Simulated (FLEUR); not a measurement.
# VClO: parallel and opposed starts

A self-consistent run ends on one state, which hangs on the start. Several orders of VClO are started in FLEUR and their energies compared.

Program: FLEUR MaX-R8.1. Level of theory: PBE with U = 3.2 eV on V d; all-electron FLAPW, Dirac cores, scalar-relativistic bands. Results are calculated unless marked as measured.

Report form: the programs' logs are mostly left out.

### 1. Starting point

It takes space group Pmmn (No. 59, orthorhombic). The conventional cell has a = 3.300 Å, b = 3.780 Å, c = 7.910 Å, α = 90.00°, β = 90.00°, γ = 90.00°. V has 4 O at 1.97 to 2.08 Å and 2 Cl at 2.36 Å nearest. Nearest to Cl lie 2 V at 2.36 Å. O has 4 V at 1.97 to 2.08 Å nearest. Farther neighbours and most contacts between anions are not listed.

Coordinates:

```xyz
6
Lattice="3.3000 0.0000 0.0000 0.0000 3.7800 0.0000 0.0000 0.0000 7.9100" Properties=species:S:1:pos:R:3 pbc="T T T"
V     0.0000    1.8900    0.9081
V     1.6500    0.0000    7.0019
Cl    1.6500    1.8900    2.5937
Cl    0.0000    0.0000    5.3163
O     1.6500    1.8900    7.5477
O     0.0000    0.0000    0.3623
```

### 2. Order 1, typed as ferro ++

The parallel start comes first: it shows whether parallel moments hold. The U counters the self-interaction that shrinks the moments of a localised shell.

inpgen writes inp.xml from crystal.txt; cutoffs, mixing, functional, smearing and local orbitals are then set in the file. The k list default-1 (kpts.xml, not shown) is a Γ-centred 8×6×4 mesh; where the ranks do not divide the number of points, some are split in two of half the weight.

The input, inp.xml:

```
<?xml version="1.0" encoding="UTF-8" standalone="no"?>
<fleurInput fleurInputVersion="0.39">
   <comment>
      VClO
   </comment>
   <calculationSetup>
      <cutoffs Kmax="4.4" Gmax="13.2" GmaxXC="13.2" numbands="0"/>
      <scfLoop itmax="120" minDistance="0.0001" maxIterBroyd="15" imix="Anderson" alpha="0.05" precondParam="0.0" spinf="2.0" sdNocoIR="T"/>
      <coreElectrons ctail="T" frcor="F" kcrel="0" coretail_lmax="0"/>
      <xcFunctional name="pbe" relativisticCorrections="F"/>
      <magnetism jspins="2"/>
      <soc l_soc="F" theta="0.0" phi="0.0" spav="F"/>
      <expertModes spex="0" secvar="F"/>
      <geometryOptimization l_f="F" forcealpha="1.0" forcemix="BFGS" epsdisp="0.00001" epsforce="0.00001"/>
      <ldaU l_linMix="F" mixParam="0.05" spinf="1.0"/>
   </calculationSetup>
   <cell>
      <bzIntegration valenceElectrons="52.0" mode="hist" fermiSmearingEnergy="0.00183747">
         <kPointListSelection listName="default-1"/>
         <xi:include xmlns:xi="http://www.w3.org/2001/XInclude" href="kpts.xml"> </xi:include>
      </bzIntegration>
      <xi:include xmlns:xi="http://www.w3.org/2001/XInclude" href="sym.xml"> </xi:include>
      <bulkLattice scale="1.0">
         <bravaisMatrix>
            <row-1>    6.2360962111799996     0.0000000000000000     0.0000000000000000</row-1>
            <row-2>    0.0000000000000000     7.1431647509879994     0.0000000000000000</row-2>
            <row-3>    0.0000000000000000     0.0000000000000000    14.9477336455860002</row-3>
         </bravaisMatrix>
      </bulkLattice>
   </cell>
   <atomSpecies>
      <species name="Vanadium (2.002" element="V" atomicNumber="23">
         <mtSphere radius="2.32" gridPoints="767" logIncrement="0.016"/>
         <atomicCutoffs lmax="8" lnonsphr="6"/>
         <electronConfig flipSpins="F">
            <coreConfig>(1s1/2) (2s1/2) (2p1/2) (2p3/2)</coreConfig>
            <valenceConfig>(3s1/2) (3p1/2) (3p3/2) (4s1/2) (3d3/2) (3d5/2)</valenceConfig>
            <stateOccupation state="(3d3/2)" spinUp="0.701" spinDown="0.499"/>
            <stateOccupation state="(3d5/2)" spinUp="1.8" spinDown="0.0"/>
         </electronConfig>
         <energyParameters s="4" p="4" d="3" f="4"/>
         <ldaU l="2" U="3.2" J="0.0" l_amf="F"/>
         <lo type="SCLO" l="0" n="3" eDeriv="0"/>
         <lo type="SCLO" l="1" n="3" eDeriv="0"/>
      </species>
      <species name="Chlorine (Cl)" element="Cl" atomicNumber="17">
         <mtSphere radius="2.03" gridPoints="671" logIncrement="0.017"/>
         <atomicCutoffs lmax="8" lnonsphr="6"/>
         <electronConfig flipSpins="F">
            <coreConfig>(1s1/2) (2s1/2) (2p1/2) (2p3/2)</coreConfig>
            <valenceConfig>(3s1/2) (3p1/2) (3p3/2)</valenceConfig>
            <stateOccupation state="(3p1/2)" spinUp="0.833333" spinDown="0.833333"/>
            <stateOccupation state="(3p3/2)" spinUp="1.666667" spinDown="1.666667"/>
         </electronConfig>
         <energyParameters s="3" p="3" d="3" f="4"/>
      </species>
      <species name="Oxygen (O)" element="O" atomicNumber="8">
         <mtSphere radius="1.31" gridPoints="433" logIncrement="0.024"/>
         <atomicCutoffs lmax="6" lnonsphr="4"/>
         <electronConfig flipSpins="F">
            <coreConfig>(1s1/2)</coreConfig>
            <valenceConfig>(2s1/2) (2p1/2) (2p3/2)</valenceConfig>
            <stateOccupation state="(2p1/2)" spinUp="0.666667" spinDown="0.666667"/>
            <stateOccupation state="(2p3/2)" spinUp="1.333333" spinDown="1.333333"/>
         </electronConfig>
         <energyParameters s="2" p="2" d="3" f="4"/>
      </species>
   </atomSpecies>
   <atomGroups>
      <atomGroup species="Vanadium (2.002">
         <relPos label="                   1">-1.000/4.000 1.000/4.000 .1148000000</relPos>
         <relPos label="                   2">1.000/4.000 -1.000/4.000 -.1148000000</relPos>
         <force calculate="T" relaxXYZ="TTT"/>
      </atomGroup>
      <atomGroup species="Chlorine (Cl)">
         <relPos label="                   3">1.000/4.000 1.000/4.000 .3279000000</relPos>
         <relPos label="                   4">-1.000/4.000 -1.000/4.000 -.3279000000</relPos>
         <force calculate="T" relaxXYZ="TTT"/>
      </atomGroup>
      <atomGroup species="Oxygen (O)">
         <relPos label="                   5">1.000/4.000 1.000/4.000 -.0458000000</relPos>
         <relPos label="                   6">-1.000/4.000 -1.000/4.000 .0458000000</relPos>
         <force calculate="T" relaxXYZ="TTT"/>
      </atomGroup>
   </atomGroups>
   <output dos="F" band="F" slice="F">
      <bandDOS minEnergy="-.5*Htr" maxEnergy="0.5*Htr" sigma="0.015" storeEVData="T"/>
      <plotting iplot="0" polar="F">
         <plot TwoD="T" vec1="  1.0  0.0  0.0" vec2="  0.0  1.0  0.0" vec3="  0.0  0.0  1.0" zero="  0.0  0.0  0.0" file="plot"/>
      </plotting>
      <moessbauerParams electricFieldGradient="F" isomerShift="F" coreHyperfine="F" valenceHyperfine="F"/>
   </output>
</fleurInput>
```

The input, crystal.txt:

```
VClO
&input film=F cartesian=F /
3.30000000000  0.00000000000  0.00000000000
0.00000000000  3.78000000000  0.00000000000
0.00000000000  0.00000000000  7.91000000000
1.8897261246
1.0 1.0 1.0

6
23 0.00000000000  0.50000000000  0.11480000000 : 2.002
23 0.50000000000  0.00000000000  0.88520000000 : 2.002
17 0.50000000000  0.50000000000  0.32790000000
17 0.00000000000  0.00000000000  0.67210000000
8 0.50000000000  0.50000000000  0.95420000000
8 0.00000000000  0.00000000000  0.04580000000

&kpt div1=8 div2=6 div3=4 gamma=T /
```

Launch:

```sh
OMP_NUM_THREADS=1 inpgen -f crystal.txt > inpgen.log  # inp.xml is then edited as shown
OMP_NUM_THREADS=1 mpirun -n 4 fleur_MPI > fleur.log
```

It took 4.3 min on 4 MPI ranks of Arm Neoverse V2, shared host; peak memory 0.45 GiB; 17 min of CPU time.

Spin moment in the muffin-tin sphere by atom:

| atom | spin moment in the muffin-tin sphere (μB) |
| --- | --- |
| V1 | 1.86 |
| V2 | 1.86 |
| Cl3 | 0.00 |
| Cl4 | 0.00 |
| O5 | 0.00 |
| O6 | 0.00 |

Numbers from this step:

* free energy: -80878.6551 eV
* program's band gap on this mesh (in a metal only a level spacing): 1.495 eV
* magnetization: 4 μB
* final state: ferromagnetic

After 26 cycles the largest moment stands at 1.86 μB.

### 3. Start 2: antiferro +-

Reversing part of the moments tests the sign of the couplings between them.

inp.xml: that of step 2 with these lines changed.

```diff
@@ -45,2 +45,16 @@
       </species>
+      <species name="Vanadium (-2.002" element="V" atomicNumber="23">
+         <mtSphere radius="2.32" gridPoints="767" logIncrement="0.016"/>
+         <atomicCutoffs lmax="8" lnonsphr="6"/>
+         <electronConfig flipSpins="F">
+            <coreConfig>(1s1/2) (2s1/2) (2p1/2) (2p3/2)</coreConfig>
+            <valenceConfig>(3s1/2) (3p1/2) (3p3/2) (4s1/2) (3d3/2) (3d5/2)</valenceConfig>
+            <stateOccupation state="(3d3/2)" spinUp="0.499" spinDown="0.701"/>
+            <stateOccupation state="(3d5/2)" spinUp="0.0" spinDown="1.8"/>
+         </electronConfig>
+         <energyParameters s="4" p="4" d="3" f="4"/>
+         <ldaU l="2" U="3.2" J="0.0" l_amf="F"/>
+         <lo type="SCLO" l="0" n="3" eDeriv="0"/>
+         <lo type="SCLO" l="1" n="3" eDeriv="0"/>
+      </species>
       <species name="Chlorine (Cl)" element="Cl" atomicNumber="17">
@@ -70,4 +84,7 @@
       <atomGroup species="Vanadium (2.002">
-         <relPos label="                   1">-1.000/4.000 1.000/4.000 .1148000000</relPos>
-         <relPos label="                   2">1.000/4.000 -1.000/4.000 -.1148000000</relPos>
+         <relPos label="                   1">.0000000000 1.000/2.000 .1148000000</relPos>
+         <force calculate="T" relaxXYZ="TTT"/>
+      </atomGroup>
+      <atomGroup species="Vanadium (-2.002">
+         <relPos label="                   2">1.000/2.000 .0000000000 -.1148000000</relPos>
          <force calculate="T" relaxXYZ="TTT"/>
@@ -75,4 +92,7 @@
       <atomGroup species="Chlorine (Cl)">
-         <relPos label="                   3">1.000/4.000 1.000/4.000 .3279000000</relPos>
-         <relPos label="                   4">-1.000/4.000 -1.000/4.000 -.3279000000</relPos>
+         <relPos label="                   3">1.000/2.000 1.000/2.000 .3279000000</relPos>
+         <force calculate="T" relaxXYZ="TTT"/>
+      </atomGroup>
+      <atomGroup species="Chlorine (Cl)">
+         <relPos label="                   4">.0000000000 .0000000000 -.3279000000</relPos>
          <force calculate="T" relaxXYZ="TTT"/>
@@ -80,4 +100,7 @@
       <atomGroup species="Oxygen (O)">
-         <relPos label="                   5">1.000/4.000 1.000/4.000 -.0458000000</relPos>
-         <relPos label="                   6">-1.000/4.000 -1.000/4.000 .0458000000</relPos>
+         <relPos label="                   5">1.000/2.000 1.000/2.000 -.0458000000</relPos>
+         <force calculate="T" relaxXYZ="TTT"/>
+      </atomGroup>
+      <atomGroup species="Oxygen (O)">
+         <relPos label="                   6">.0000000000 .0000000000 .0458000000</relPos>
          <force calculate="T" relaxXYZ="TTT"/>
```

crystal.txt: that of step 2 with these lines changed.

```diff
@@ -10,3 +10,3 @@
 23 0.00000000000  0.50000000000  0.11480000000 : 2.002
-23 0.50000000000  0.00000000000  0.88520000000 : 2.002
+23 0.50000000000  0.00000000000  0.88520000000 : -2.002
 17 0.50000000000  0.50000000000  0.32790000000
```

It took 12 min on 4 MPI ranks; peak memory 0.61 GiB.

Spin moment in the muffin-tin sphere by atom:

| atom | spin moment in the muffin-tin sphere (μB) |
| --- | --- |
| V1 | 1.83 |
| V2 | -1.83 |
| Cl3 | 0.00 |
| Cl4 | 0.00 |
| O5 | 0.01 |
| O6 | -0.01 |

Numbers from this step:

| Quantity | Value |
| --- | --- |
| free energy | -80878.6361 eV |
| program's band gap on this mesh (in a metal only a level spacing) | 1.513 eV |
| magnetization | 0 μB |
| final state | antiferromagnetic |

It lies 9.47 meV a seeded atom over the first start, and its largest moment is 1.83 μB against 1.86 μB.

### 4. Run 3 (antiferro q=(0,1/2,0) +-+-)

Another pattern of signs weighs the neighbour shells otherwise.

This order needs a doubled cell of 12 atoms. The mesh is halved along the doubled vector, so that both cells sample the same points. The k list default-1 (kpts.xml, not shown) is a Γ-centred 8×3×4 mesh.

inp.xml: that of step 3 with these lines changed.

```diff
@@ -17,3 +17,3 @@
    <cell>
-      <bzIntegration valenceElectrons="52.0" mode="hist" fermiSmearingEnergy="0.00183747">
+      <bzIntegration valenceElectrons="104.0" mode="hist" fermiSmearingEnergy="0.00183747">
          <kPointListSelection listName="default-1"/>
@@ -25,3 +25,3 @@
             <row-1>    6.2360962111799996     0.0000000000000000     0.0000000000000000</row-1>
-            <row-2>    0.0000000000000000     7.1431647509879994     0.0000000000000000</row-2>
+            <row-2>    0.0000000000000000    14.2863295019759988     0.0000000000000000</row-2>
             <row-3>    0.0000000000000000     0.0000000000000000    14.9477336455860002</row-3>
@@ -84,3 +84,4 @@
       <atomGroup species="Vanadium (2.002">
-         <relPos label="                   1">.0000000000 1.000/2.000 .1148000000</relPos>
+         <relPos label="                   1">-1.000/4.000 1.000/8.000 .1148000000</relPos>
+         <relPos label="                   3">1.000/4.000 -1.000/8.000 -.1148000000</relPos>
          <force calculate="T" relaxXYZ="TTT"/>
@@ -88,3 +89,4 @@
       <atomGroup species="Vanadium (-2.002">
-         <relPos label="                   2">1.000/2.000 .0000000000 -.1148000000</relPos>
+         <relPos label="                   2">-1.000/4.000 -3.000/8.000 .1148000000</relPos>
+         <relPos label="                   4">1.000/4.000 3.000/8.000 -.1148000000</relPos>
          <force calculate="T" relaxXYZ="TTT"/>
@@ -92,3 +94,4 @@
       <atomGroup species="Chlorine (Cl)">
-         <relPos label="                   3">1.000/2.000 1.000/2.000 .3279000000</relPos>
+         <relPos label="                   5">1.000/4.000 1.000/8.000 .3279000000</relPos>
+         <relPos label="                   7">-1.000/4.000 -1.000/8.000 -.3279000000</relPos>
          <force calculate="T" relaxXYZ="TTT"/>
@@ -96,3 +99,4 @@
       <atomGroup species="Chlorine (Cl)">
-         <relPos label="                   4">.0000000000 .0000000000 -.3279000000</relPos>
+         <relPos label="                   6">1.000/4.000 -3.000/8.000 .3279000000</relPos>
+         <relPos label="                   8">-1.000/4.000 3.000/8.000 -.3279000000</relPos>
          <force calculate="T" relaxXYZ="TTT"/>
@@ -100,3 +104,4 @@
       <atomGroup species="Oxygen (O)">
-         <relPos label="                   5">1.000/2.000 1.000/2.000 -.0458000000</relPos>
+         <relPos label="                   9">1.000/4.000 1.000/8.000 -.0458000000</relPos>
+         <relPos label="                  11">-1.000/4.000 -1.000/8.000 .0458000000</relPos>
          <force calculate="T" relaxXYZ="TTT"/>
@@ -104,3 +109,4 @@
       <atomGroup species="Oxygen (O)">
-         <relPos label="                   6">.0000000000 .0000000000 .0458000000</relPos>
+         <relPos label="                  10">1.000/4.000 -3.000/8.000 -.0458000000</relPos>
+         <relPos label="                  12">-1.000/4.000 3.000/8.000 .0458000000</relPos>
          <force calculate="T" relaxXYZ="TTT"/>
```

The input, crystal.txt:

```
VClO
&input film=F cartesian=F /
3.30000000000  0.00000000000  0.00000000000
0.00000000000  7.56000000000  0.00000000000
0.00000000000  0.00000000000  7.91000000000
1.8897261246
1.0 1.0 1.0

12
23 0.00000000000  0.25000000000  0.11480000000 : 2.002
23 0.00000000000  0.75000000000  0.11480000000 : -2.002
23 0.50000000000  0.00000000000  0.88520000000 : 2.002
23 0.50000000000  0.50000000000  0.88520000000 : -2.002
17 0.50000000000  0.25000000000  0.32790000000
17 0.50000000000  0.75000000000  0.32790000000
17 0.00000000000  0.00000000000  0.67210000000
17 0.00000000000  0.50000000000  0.67210000000
8 0.50000000000  0.25000000000  0.95420000000
8 0.50000000000  0.75000000000  0.95420000000
8 0.00000000000  0.00000000000  0.04580000000
8 0.00000000000  0.50000000000  0.04580000000

&kpt div1=8 div2=3 div3=4 gamma=T /
```

The job ended after 35 min (4 MPI ranks; peak memory 1.1 GiB).

Spin moment in the muffin-tin sphere by atom:

| atom | spin moment in the muffin-tin sphere (μB) |
| --- | --- |
| V1 | 1.85 |
| V2 | -1.85 |
| V3 | 1.85 |
| V4 | -1.85 |
| Cl5 | 0.00 |
| Cl6 | 0.00 |
| Cl7 | 0.00 |
| Cl8 | 0.00 |
| O9 | 0.00 |
| O10 | 0.00 |
| O11 | 0.00 |
| O12 | 0.00 |

Read from the output:

```
free energy                                                       : -161757.3425 eV
program's band gap on this mesh (in a metal only a level spacing) : 1.905 eV
magnetization                                                     : 0 μB
final state                                                       : antiferromagnetic
```

It lies 8.08 meV a seeded atom under the first start, and its largest moment is 1.85 μB against 1.86 μB.

### 5. Run 4 (antiferro q=(1/2,0,0) +-+-)

An opposed order shows whether neighbours prefer unlike signs.

This order needs a doubled cell of 12 atoms. The mesh is halved along the doubled vector, so that both cells sample the same points. The k list default-1 (kpts.xml, not shown) is a Γ-centred 4×6×4 mesh.

inp.xml: that of step 4 with these lines changed.

```diff
@@ -24,4 +24,4 @@
          <bravaisMatrix>
-            <row-1>    6.2360962111799996     0.0000000000000000     0.0000000000000000</row-1>
-            <row-2>    0.0000000000000000    14.2863295019759988     0.0000000000000000</row-2>
+            <row-1>   12.4721924223599991     0.0000000000000000     0.0000000000000000</row-1>
+            <row-2>    0.0000000000000000     7.1431647509879994     0.0000000000000000</row-2>
             <row-3>    0.0000000000000000     0.0000000000000000    14.9477336455860002</row-3>
@@ -84,4 +84,4 @@
       <atomGroup species="Vanadium (2.002">
-         <relPos label="                   1">-1.000/4.000 1.000/8.000 .1148000000</relPos>
-         <relPos label="                   3">1.000/4.000 -1.000/8.000 -.1148000000</relPos>
+         <relPos label="                   1">-1.000/8.000 1.000/4.000 .1148000000</relPos>
+         <relPos label="                   3">1.000/8.000 -1.000/4.000 -.1148000000</relPos>
          <force calculate="T" relaxXYZ="TTT"/>
@@ -89,4 +89,4 @@
       <atomGroup species="Vanadium (-2.002">
-         <relPos label="                   2">-1.000/4.000 -3.000/8.000 .1148000000</relPos>
-         <relPos label="                   4">1.000/4.000 3.000/8.000 -.1148000000</relPos>
+         <relPos label="                   2">3.000/8.000 1.000/4.000 .1148000000</relPos>
+         <relPos label="                   4">-3.000/8.000 -1.000/4.000 -.1148000000</relPos>
          <force calculate="T" relaxXYZ="TTT"/>
@@ -94,4 +94,4 @@
       <atomGroup species="Chlorine (Cl)">
-         <relPos label="                   5">1.000/4.000 1.000/8.000 .3279000000</relPos>
-         <relPos label="                   7">-1.000/4.000 -1.000/8.000 -.3279000000</relPos>
+         <relPos label="                   5">1.000/8.000 1.000/4.000 .3279000000</relPos>
+         <relPos label="                   7">-1.000/8.000 -1.000/4.000 -.3279000000</relPos>
          <force calculate="T" relaxXYZ="TTT"/>
@@ -99,4 +99,4 @@
       <atomGroup species="Chlorine (Cl)">
-         <relPos label="                   6">1.000/4.000 -3.000/8.000 .3279000000</relPos>
-         <relPos label="                   8">-1.000/4.000 3.000/8.000 -.3279000000</relPos>
+         <relPos label="                   6">-3.000/8.000 1.000/4.000 .3279000000</relPos>
+         <relPos label="                   8">3.000/8.000 -1.000/4.000 -.3279000000</relPos>
          <force calculate="T" relaxXYZ="TTT"/>
@@ -104,4 +104,4 @@
       <atomGroup species="Oxygen (O)">
-         <relPos label="                   9">1.000/4.000 1.000/8.000 -.0458000000</relPos>
-         <relPos label="                  11">-1.000/4.000 -1.000/8.000 .0458000000</relPos>
+         <relPos label="                   9">1.000/8.000 1.000/4.000 -.0458000000</relPos>
+         <relPos label="                  11">-1.000/8.000 -1.000/4.000 .0458000000</relPos>
          <force calculate="T" relaxXYZ="TTT"/>
@@ -109,4 +109,4 @@
       <atomGroup species="Oxygen (O)">
-         <relPos label="                  10">1.000/4.000 -3.000/8.000 -.0458000000</relPos>
-         <relPos label="                  12">-1.000/4.000 3.000/8.000 .0458000000</relPos>
+         <relPos label="                  10">-3.000/8.000 1.000/4.000 -.0458000000</relPos>
+         <relPos label="                  12">3.000/8.000 -1.000/4.000 .0458000000</relPos>
          <force calculate="T" relaxXYZ="TTT"/>
```

The input, crystal.txt:

```
VClO
&input film=F cartesian=F /
6.60000000000  0.00000000000  0.00000000000
0.00000000000  3.78000000000  0.00000000000
0.00000000000  0.00000000000  7.91000000000
1.8897261246
1.0 1.0 1.0

12
23 0.00000000000  0.50000000000  0.11480000000 : 2.002
23 0.50000000000  0.50000000000  0.11480000000 : -2.002
23 0.25000000000  0.00000000000  0.88520000000 : 2.002
23 0.75000000000  0.00000000000  0.88520000000 : -2.002
17 0.25000000000  0.50000000000  0.32790000000
17 0.75000000000  0.50000000000  0.32790000000
17 0.00000000000  0.00000000000  0.67210000000
17 0.50000000000  0.00000000000  0.67210000000
8 0.25000000000  0.50000000000  0.95420000000
8 0.75000000000  0.50000000000  0.95420000000
8 0.00000000000  0.00000000000  0.04580000000
8 0.50000000000  0.00000000000  0.04580000000

&kpt div1=4 div2=6 div3=4 gamma=T /
```

It took 36 min on 4 MPI ranks; peak memory 1.1 GiB.

The run was cut off at its time limit.

After 34 cycles the density distance stands at 0.013 me/bohr³, still falling.

(Part 1 of 2 ends here.)

[Logs and program files are shortened in this print: banners, set-up blocks, solver, clock and traceback lines can be left out without a mark of their own.]

[Logs are printed without paths, hosts, clocks, repeated set-up lines and the standing remarks that a program may print on its own settings, such as how far it seeks lower states.]

[Hosts, paths, dates, database ids (printed as entryN), source tags and the programs' standing remarks are cut or masked in the printed files.]

[Where a cell is said to come from a database of computed structures, the database is the Materials Project.]
